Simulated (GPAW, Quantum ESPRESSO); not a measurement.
The C K edge of atom 2 in TaC (Fm-3m), with 6 Ta at 2.22 Å (octahedral, site symmetry m-3m), was computed in 2 ways: excited-electron core hole (neutral cell) and no core hole. Program and functional: Quantum ESPRESSO XSpectra, LDA, without spin-orbit coupling, Lorentzian half width 0.3 eV up to 4 eV, rising linearly to 2.5 eV at 25 eV; cells of 2 and 26 atoms (the run without a hole in the smaller).

Each run is counted from its own lowest empty level or Fermi level and scaled to a mean of 1 over its first 20 eV.

| E (eV) | run 1 | run 2 |
| --- | --- | --- |
| -2.0 | 0.04 | 0.05 |
| -1.0 | 0.08 | 0.10 |
| 0.0 | 0.42 | 0.49 |
| 1.0 | 0.70 | 1.10 |
| 2.0 | 0.94 | 1.38 |
| 3.0 | 1.10 | 1.63 |
| 4.0 | 1.31 | 1.04 |
| 5.0 | 0.77 | 0.87 |
| 6.0 | 0.76 | 0.98 |
| 7.0 | 0.85 | 1.33 |
| 8.0 | 1.05 | 1.48 |
| 9.0 | 1.21 | 1.64 |
| 10.0 | 1.52 | 1.48 |
| 11.0 | 1.47 | 1.36 |
| 12.0 | 1.61 | 1.23 |
| 13.0 | 1.53 | 0.92 |
| 14.0 | 1.23 | 0.70 |
| 15.0 | 0.94 | 0.59 |
| 16.0 | 0.79 | 0.53 |
| 17.0 | 0.68 | 0.46 |
| 18.0 | 0.56 | 0.40 |
| 19.0 | 0.48 | 0.38 |
| 20.0 | 0.46 | 0.39 |
| 21.0 | 0.45 | 0.41 |
| 22.0 | 0.45 | 0.43 |
| 23.0 | 0.46 | 0.46 |
| 24.0 | 0.49 | 0.52 |
| 25.0 | 0.54 | 0.58 |
| 26.0 | 0.59 | 0.64 |
| 27.0 | 0.65 | 0.72 |
| 28.0 | 0.74 | 0.79 |
| 29.0 | 0.84 | 0.81 |
| 30.0 | 0.89 | 0.77 |
| 31.0 | 0.87 | 0.68 |
| 32.0 | 0.79 | 0.58 |

The database entry behind the starting cell differs from later determinations by our own check (0.1 to 0.3 % short, probably kX units), so it need not match the best structure at ambient conditions.

Which run is which?

Run 1: no core hole (area from −2 to 6 eV 5.7, main maxima 0.4 eV (0.68), 2.1 eV (1.02), 3.5 eV (1.47), 10.2 eV (1.52) and 12.3 eV (1.63)). Run 2: excited-electron core hole (neutral cell) (area from −2 to 6 eV 7.1, main maxima 3.1 eV (1.64) and 9.1 eV (1.64)). With each curve scaled to its own mean, the area from −2 to 6 eV with the hole is 7.1 against 5.7, and the centre of weight from −1 to 20 eV moves by -1.3 eV: the hole pulls the absorber's empty states down.

Measured cost of this study's runs, whether or not they are used above (LDA, TaC, cutoff 43 Ry), on shared hosts:

| program | run | atoms | k-mesh | core hole | hardware | wall time |
| --- | --- | --- | --- | --- | --- | --- |
| Quantum ESPRESSO's pw.x | SCF | 2 | 10×10×10 | – | 4 MPI ranks of Arm Neoverse V1 | 3.1 s |
| Quantum ESPRESSO's xspectra.x | a stored spectrum broadened anew | 2 | 11×11×11 | – | 1 thread of Arm Neoverse V1 | 9.9 s |
| Quantum ESPRESSO's pw.x | SCF | 26 | 4×4×4 | XCH | 4 MPI ranks of Arm Neoverse V1 | 11 min |
| Quantum ESPRESSO's xspectra.x | a stored spectrum broadened anew | 26 | 5×5×5 | XCH | 1 thread of Arm Neoverse V1 | 2.2 s |

Each time is that of one step. Some steps read the files of earlier runs, which need not all be listed here.

[Hosts, paths, dates, database ids (printed as entryN), source tags and the programs' standing remarks are cut or masked in the printed files.]

[Lists of maxima count a maximum above −3 eV only where it reaches 4 % of the highest in the window and stands out from its surroundings by 2 % of it (1.5 % where it reaches 55 %); shoulders and weaker maxima are passed over, and of the rest the first, up to two pre-edge ones and the few strongest are named.]

[This study's Quantum ESPRESSO runs used version 7.5.]
